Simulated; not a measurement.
## CuCl (Nantokite): a many-body input that goes wrong, and its mend

What is wrong with this input for CuCl (Nantokite)?

Program: an electronic-structure code. Level of theory: G0W0 on PBE, plane waves, PAW; PAW set soft_1. Results are calculated unless marked as measured.

The database entry behind the starting cell differs from later determinations by our own check (0.1 to 0.3 % short, probably kX units), so it need not match the best structure at ambient conditions.

In doubt: one-shot GW on d or f shells is unsure, so the values of those runs are not to be relied on.

### 1. The structure

It takes space group F-43m (No. 216, cubic). Conventional cell: a = 5.406 Å, b = 5.406 Å, c = 5.406 Å, α = 90.00°, β = 90.00°, γ = 90.00°. Nearest to Cu lie 4 Cl at 2.34 Å. Nearest to Cl lie 4 Cu at 2.34 Å. Farther neighbours and most contacts between anions are not listed.

The cell and positions come from the Crystallography Open Database and are kept as given unless a step says otherwise.

### 2. First try

input.yaml reads:

```yaml
crystal:
  lattice:
    - [0.0, 2.70285, 2.70285]
    - [2.70285, 0.0, 2.70285]
    - [2.70285, 2.70285, 0.0]
  atoms:
    - { symbol: Cu, position: [0.0, 0.0, 0.0] }
    - { symbol: Cl, position: [0.25, 0.25, 0.25] }
kpoints:
  mp_grid: { grid: [4, 4, 4] }
hamiltonian:
  xc: pbe
  pseudopotentials: { kind: paw, paw: { folder: soft_1 } }
scf:
  occupations: { method: fixed }
gw:
  n_empty_bands: 64
  ecut_chi: 10
  qp_bands: [v2, c2]
  qp_kpoints: band_edges
  screening: { model: contour_deformation }
```

Run with:

```sh
> dft run input.yaml --threads 3 --pin off --max-ram 92160MiB --backend cuda --events-out ev --progress --plain --runs-dir out --devices 1 --max-vram 13GiB
```

Numbers of over 12 decimals in the logs are rounded to 6 here.

The program printed:

```text
GPUs: using 1 of 1 available (devices: 1).
Engine: dft, x86_64-unknown-linux-gnu
Pseudopotentials: kind: paw
Pseudopotential: Cu, paw, valence charge 19, recommended cutoff 420 eV (normal), soft_1/Cu.paw
Pseudopotential: Cl, paw, valence charge 7, recommended cutoff 420 eV (normal), soft_1/Cl.paw
Functional definition: PBE
  parameter kappa = 0.804
  parameter beta = 0.066725
  exchange = pbe_x(kappa = kappa, mu = beta*pi^2/3)
  correlation = pbe_c(beta = beta)
device memory: the entry about to start is reckoned to put 0.8 GiB on a device that reports 46.7 GiB free (of which the cap on the GPU budget leaves the run 13.0 GiB)
GPU FFT provider: cuFFT
GPU libraries: cuBLAS 13.8.2, cuFFT 12.4.0, cuSOLVER 12.3.4
Crystal: 2 atoms, lattice volume = 39.491 Å³
Basis set: ecut = 420 eV, 749 PW (Γ)
Bands: 17, of which v1, the nominal top of the filled ones, is band 13 counted from 1 (12 counted from 0)
Symmetry: 24 space group operations
Space group: F-43m (ITA 216), of the structure as read, at distance tolerance 3.4e-5 Å
k-points: 8 of 64 (time reversal used)
Non-local potential: Cu, projectors of the file, l = 0: 3, l = 1: 2, l = 2: 3, l = 3: 1
Non-local potential: Cl, projectors of the file, l = 0: 2, l = 1: 2, l = 2: 1
PAW form: soft (Blöchl's): semilocal exchange-correlation on the pseudo side does not see the compensation charge
PAW one-centre angular grid: Cu, 590 points (default); XC on 64 Gauss nodes
PAW one-centre angular grid: Cl, 110 points (default); XC on 64 Gauss nodes
Initial density: superposition of atomic densities (chi_scale 0.1, normalization cell, long waves kept (reshape's long-wave potential 0.00 eV rms))
Initial wavefunctions: pseudopotential atomic-orbital guess
GPU buffer pool allocated for 19683 grid points (all kernels)
GPU transforms: local potential and band sums: pruned to the plane-wave sphere, on 25×25×25
Functional: x = pbe(κ = 0.804, μ = 0.219515), c = pbe(β = 0.066725)
SCF iter   1: F=—  HF=-7706.272057 eV  |F-HF|=—  |Δ(HF+E_count)|=         —  Δρ=1.01e-1  dr2=3.35e0  ethr=3.10e-3  ⟨swp⟩=4.8  Hψ=605  notcnv=0  defer=14
preconditioner: auto → none  [insulator: Δε(μ)=1.816 eV  Ē_g=11.491 eV  n_scr=14 (ndim 8)  ℏωp=25.1 eV  f_vac=0.098  ε∞_Penn≈5.8]
SCF iter   2: F=—  HF=-7706.564403 eV  |F-HF|=—  |Δ(HF+E_count)|=   2.92e-1  Δρ=1.66e-1  dr2=6.39e0  ethr=3.10e-3  ⟨swp⟩=3.9  Hψ=382  notcnv=0  defer=11
SCF iter   3: F=—  HF=-7705.430945 eV  |F-HF|=—  |Δ(HF+E_count)|=    1.13e0  Δρ=3.05e-2  dr2=1.41e-1  ethr=3.10e-3  ⟨swp⟩=3.0  Hψ=322  notcnv=0  defer=14
SCF iter   4: F=—  HF=-7705.420835 eV  |F-HF|=—  |Δ(HF+E_count)|=   1.01e-2  Δρ=2.09e-2  dr2=8.21e-2  ethr=5.44e-4  ⟨swp⟩=2.0  Hψ=255  notcnv=0  defer=14
SCF iter   5: F=—  HF=-7705.422524 eV  |F-HF|=—  |Δ(HF+E_count)|=   1.69e-3  Δρ=1.18e-2  dr2=2.75e-2  ethr=3.16e-4  ⟨swp⟩=3.0  Hψ=188  notcnv=0  defer=14
SCF iter   6: F=—  HF=-7705.424685 eV  |F-HF|=—  |Δ(HF+E_count)|=   2.16e-3  Δρ=2.18e-3  dr2=1.21e-3  ethr=1.06e-4  ⟨swp⟩=2.0  Hψ=188  notcnv=0  defer=14
SCF iter   7: F=—  HF=-7705.424508 eV  |F-HF|=—  |Δ(HF+E_count)|=   1.77e-4  Δρ=8.27e-4  dr2=1.91e-4  ethr=4.65e-6  ⟨swp⟩=2.0  Hψ=155  notcnv=0  defer=12
SCF iter   8: F=—  HF=-7705.424480 eV  |F-HF|=—  |Δ(HF+E_count)|=   2.78e-5  Δρ=2.61e-4  dr2=1.87e-5  ethr=7.33e-7  ⟨swp⟩=2.1  Hψ=176  notcnv=0
SCF iter   9: F=—  HF=-7705.424478 eV  |F-HF|=—  |Δ(HF+E_count)|=   2.78e-6  Δρ=2.73e-5  dr2=1.99e-7  ethr=7.21e-8  ⟨swp⟩=2.1  Hψ=172  notcnv=0
SCF iter  10: F=-7705.424478 eV  HF=-7705.424478 eV  |F-HF|=9.65e-9  |Δ(HF+E_count)|=   3.15e-8  Δρ=6.78e-6  dr2=1.32e-8  ethr=3.85e-10  ⟨swp⟩=4.8  Hψ=539  notcnv=0
SCF 1 converged in 10 iterations: F = -7705.424478 eV  dr2 = 1.32e-8
[...]
device memory: the entry about to start is reckoned to put 1.3 GiB on a device that reports 43.5 GiB free (of which the cap on the GPU budget leaves the run 13.0 GiB)
NSCF: frozen V_eff on 8 k-points
[...]
Fermi energy:    7.305731 eV
--- Per-component energies (eV) ---
  E_band       = -520.668779
  E_kinetic    = 412.718632
  E_local      = -6313.606868  (includes V_loc(G=0)·N_el)
  E_nonlocal   = 938.418259
  E_hartree    = 2704.034871
  E_xc         = -173.913407
  E_vxc        = -202.239061  (∫ρ·V_xc dr)
  E_paw        = -2485.277259  (= ΣΔE_a)
  E_vpaw       = -764.041377  (= ΣTr[D̂ρ^β])
  E_aug_tail   = 0.001131  (compensation charges beyond the density's cutoff)
  E_ewald      = -2787.799838
  E_smearing   = -0.000000  (= −TS)
  E_closure    = 0.000000  (closes the sum)
  Σ components = -7705.424478   (vs F -7705.424478, Δ=0.00e0)
--- Band table (eV; the first three rows and the last of 8) ---
  k-point 0: bands = [... 9 lower, 5.8076, 7.3057, 7.3057, 7.3057, 7.8418, 13.9456, 13.9456, 13.9456]
  k-point 1: bands = [... 9 lower, 5.7994, 6.4631, 7.0485, 7.0485, 9.5018, 13.3109, 14.4479, 14.4479]
  k-point 2: bands = [... 9 lower, 5.8800, 5.9350, 6.7389, 6.7389, 10.1842, 14.1113, 14.3788, 14.3788]
  k-point 7: bands = [... 9 lower, 5.7157, 5.9832, 6.1833, 6.5155, 12.3384, 12.5049, 14.6935, 15.0740]
--- G₀W₀: contour deformation, 8 samples at zero and on the imaginary axis and 2 off it, 64 q-points, 64 empty bands' worth ---
  eigenvalues of the whole cell's RPA ε∞ on this k-mesh (on a slab, of 1 + 4πα/V) = 13.6229, 13.6229, 13.6229; static W/v taken at q = 0 is 0.073406
  bands read: the sum over 77 bands ends inside a degenerate multiplet in 2 slots, whose members it reads at an even weight; the widest, k=1: bands 77 to 78 (counted from 1) at 1/2 each
  gw.qp_kpoints: band_edges: 7 of 8 stored k-points solved, in 1 pass; an edge of the gap read off the rows below is read off those points alone
    valence top: of the k-points left out ik 4 came nearest to being solved in a further pass, in band 12 (counted from 1, as in the quasiparticle table): it holds the edge there only if its correction is more favourable than any solved in that band by at least 0.834 eV; those differ by 0.538 eV
    conduction bottom: of the k-points left out ik 4 came nearest to being solved in a further pass, in band 14 (counted from 1, as in the quasiparticle table): it holds the edge there only if its correction is more favourable than any solved in that band by at least 2.971 eV; those differ by 1.602 eV
  `?` marks the rows in doubt; gw_qp.tsv's column doubts and the gw_qp event give each row's grounds
    ik  band        ε_KS         Σx   Σc(E_QP)       V_xc       Z   E_QP_lin       E_QP  E_QP is
     0    12      7.3057   -42.0782     4.6516   -34.2107  0.6854     4.5672     4.0897  root ?
     0    13      7.3057   -42.0782     4.6516   -34.2107  0.6854     4.5672     4.0897  root ?
     0    14      7.8418    -7.2825    -3.8914   -11.7566  0.7075     8.5852     8.4246  root ?
     0    15     13.9456    -6.4766    -3.6562   -11.7871  0.6947    15.1132    15.5998  root ?
     1    12      7.0485   -42.3346     4.8548   -34.1875  0.6821     4.2174     3.7562  root ?
     1    13      7.0485   -42.3346     4.8548   -34.1875  0.6821     4.2174     3.7562  root ?
     1    14      9.5018    -7.9441    -4.1023   -12.6924  0.7030    10.3840    10.1478  root ?
     1    15     13.3109    -7.1870    -4.4076   -12.2520  0.6921    14.2177    13.9683  root ?
     2    12      6.7389   -41.9658     5.0391   -33.6267  0.6783     3.8763     3.4388  root ?
     2    13      6.7389   -41.9658     5.0391   -33.6267  0.6783     3.8763     3.4388  root ?
     2    14     10.1842    -7.8309    -4.2163   -12.7326  0.7031    11.1739    10.8696  root ?
     2    15     14.1113    -8.1143    -4.6349   -13.2252  0.6784    14.6821    14.5874  root
     3    12      6.7012   -42.8922     5.1662   -34.3313  0.6764     3.7347     3.3064  root ?
     3    13      6.7012   -42.8922     5.1662   -34.3313  0.6764     3.7347     3.3064  root ?
     3    14     10.1219    -8.6217    -3.9793   -13.1787  0.6994    10.8550    10.6996  root ?
[...]
5    15     13.1791    -8.5786    -4.0392   -13.0489  0.6916    13.6777    13.6101  root
[...]
6    13      6.1970   -44.2736     5.7270   -34.9628  0.6671     2.9918     2.6131  root ?
     6    14     10.7227   -10.8568    -3.3366   -14.2677  0.7034    10.7979    10.7971  root
     6    15     11.7412   -10.8976    -4.1773   -15.7530  0.6982    12.7095    12.4193  root ?
     7    12      6.1833   -46.1823     5.9789   -36.4493  0.6652     2.7893     2.4292  root ?
     7    13      6.5155   -44.6481     5.4953   -35.5554  0.6739     3.3181     2.9180  root ?
     7    14     12.3384   -10.5477    -3.6850   -14.4885  0.6969    12.6102    12.5942  root
     7    15     12.5049    -9.6989    -3.9764   -15.6656  0.6873    14.0265    14.4953  root ?
[key lines of the parts left out:]
SCF converged after 10 iterations
Free energy (F): -7705.424478 eV
```

Run time: 14 s. Hardware: 1 × NVIDIA H100 80GB HBM3 (shared by 6 runs) with 3 threads of AMD EPYC 7R13 (Zen 3), shared host; peak memory 0.99 GiB.

**What went wrong?**

The run ended normally, though the input holds a fault or crude settings.

The fault: screening cutoff of 10 eV. Nearly all local fields and short-range correlation are left out.

It printed a gap of 4.33 eV, which is an artefact of the settings.

### 3. A better input

G0W0 replaces the xc potential by the self-energy, built once from these orbitals. Only a window of levels is corrected, while the sums run over the empty bands that the input names. This step takes PAW set soft_1 files.

Edit input.yaml of step 2 so:

```diff
@@ -9,3 +9,3 @@
 kpoints:
-  mp_grid: { grid: [4, 4, 4] }
+  mp_grid: { grid: [6, 6, 6] }
 hamiltonian:
@@ -16,4 +16,4 @@
 gw:
-  n_empty_bands: 64
-  ecut_chi: 10
+  n_empty_bands: 117
+  ecut_chi: 120
   qp_bands: [v2, c2]
```

The program printed:

```text
GPUs: using 1 of 1 available (devices: 1).
[...]
GPU FFT provider: cuFFT
GPU libraries: cuBLAS 13.8.2, cuFFT 12.4.0, cuSOLVER 12.3.4
Crystal: 2 atoms, lattice volume = 39.491 Å³
Basis set: ecut = 420 eV, 749 PW (Γ)
Bands: 17, of which v1, the nominal top of the filled ones, is band 13 counted from 1 (12 counted from 0)
[... 1 set-up line as in the run before ...]
[...]
k-points: 16 of 216 (time reversal used)
[...]
GPU buffer pool allocated for 19683 grid points (all kernels)
[...]
SCF iter   1: F=—  HF=-7706.286387 eV  |F-HF|=—  |Δ(HF+E_count)|=         —  Δρ=1.01e-1  dr2=3.36e0  ethr=3.10e-3  ⟨swp⟩=4.9  Hψ=1210  notcnv=0  defer=28
[...]
SCF iter   9: F=-7705.437389 eV  HF=-7705.437389 eV  |F-HF|=1.09e-8  |Δ(HF+E_count)|=   1.71e-8  Δρ=4.96e-6  dr2=7.57e-9  ethr=3.85e-10  ⟨swp⟩=4.9  Hψ=1091  notcnv=0
SCF 1 converged in 9 iterations: F = -7705.437389 eV  dr2 = 7.57e-9
[...]
2    13      6.8952   -42.2440     7.3414   -34.0259  0.6393     6.1774     6.0185  root ?
[...]
2    15     13.5006    -7.6557    -4.6928   -12.7068  0.6996    13.8949    13.8589  root
[...]
3    15     14.1030    -8.1202    -4.8151   -13.2279  0.6861    14.4121    14.3955  root
[...]
4    14      9.1903    -9.3505    -3.8669   -13.5203  0.7229     9.5150     9.4931  root
[...]
7    15     13.3127    -8.5329    -4.2264   -13.0704  0.7053    13.6461    13.6239  root
[...]
9    14     10.6775    -8.8692    -3.8726   -13.0213  0.7195    10.9744    10.9570  root
     9    15     11.8519    -9.3425    -4.2050   -14.3501  0.7122    12.4734    12.6545  root ?
    12    12      6.1874   -44.2505     8.4021   -34.9663  0.6155     5.4483     5.3053  root ?
    12    13      6.1874   -44.2505     8.4021   -34.9663  0.6155     5.4483     5.3053  root ?
    12    14     10.7171   -10.8876    -3.1496   -14.2602  0.7232    10.9495    10.9400  root
    12    15     11.7349   -10.9217    -4.0065   -15.7500  0.7090    12.3752    12.5568  root ?
[key lines of the parts left out:]
SCF converged after 9 iterations
Free energy (F): -7705.437389 eV
Fermi energy:    7.295046 eV
```

Run time: 18 s. Hardware: 1 × NVIDIA H100 80GB HBM3 (shared by 6 runs) with 3 threads; peak memory 1.1 GiB.

This step gave:

* bands summed: 130
* RPA ε∞ on this mesh (eigenvalues): 7.183, 7.183, 7.183
* plane waves in the screening matrix: 113
* q-points in the mesh: 216
* G0W0 gap on the mesh: 1.657 eV
* k of the valence top: 0, 0, 0
* k of the conduction bottom: 0, 0, 0
* starting gap on the mesh: 0.5408 eV
* Z at the valence top: 0.6478
* Z at the conduction bottom: 0.7341
* least direct G0W0 gap on the computed points: 1.657 eV

The gap on the mesh goes from 0.54 eV to 1.66 eV, a correction of +1.12 eV. The program marks an edge row as in doubt. Between the two edge states, bare exchange in place of the xc potential would open the gap by 12.10 eV, and correlation takes back 10.98 eV.

### 4. What came out

| Quantity | Value |
| --- | --- |
| first try | converged after 14 s |
| better run | G0W0 gap on the mesh 1.66 eV (6×6×6 mesh, 117 empty bands, screening to 120 eV, PAW set soft_1 files) |

**Reading.** The second run differs in: mesh, empty bands and screening cutoff (eV). Bands and cutoff are finite, so the gap is not at the basis limit. The miss can reach some tenths of an eV and take either sign; the mesh is an error of its own. The 6×6×6 mesh is coarse for this cell (its supercell is 23 Å along the shortest edge). The RPA ε∞ on it, from the PBE start, is 7.18; such meshes misread the long-range screening, most where the gap is narrow. A d shell, filled or nearly so, lies near the gap. One-shot GW converges very slowly in bands there, not always from below, and on a semilocal start the gap tends to come out low; starts rich in exact exchange can overshoot instead. The program marks a band-edge row as in doubt, so the gap is less sure than its digits.

[Paths, hosts, dates, memory and timing lines, banners, echoed tables and standing remarks are left out of the program output.]

[Logs are printed without paths, hosts, clocks, repeated set-up lines and the standing remarks that a program may print on its own settings, such as how far it seeks lower states.]

[Runs of the session that timed out or met a known fault of the program may be left out.]

[Cells called generated may have been cut or substituted from an entry of the Crystallography Open Database or the Materials Project.]

[Hosts, paths, dates, database ids (printed as entryN), source tags and the programs' standing remarks are cut or masked in the printed files.]
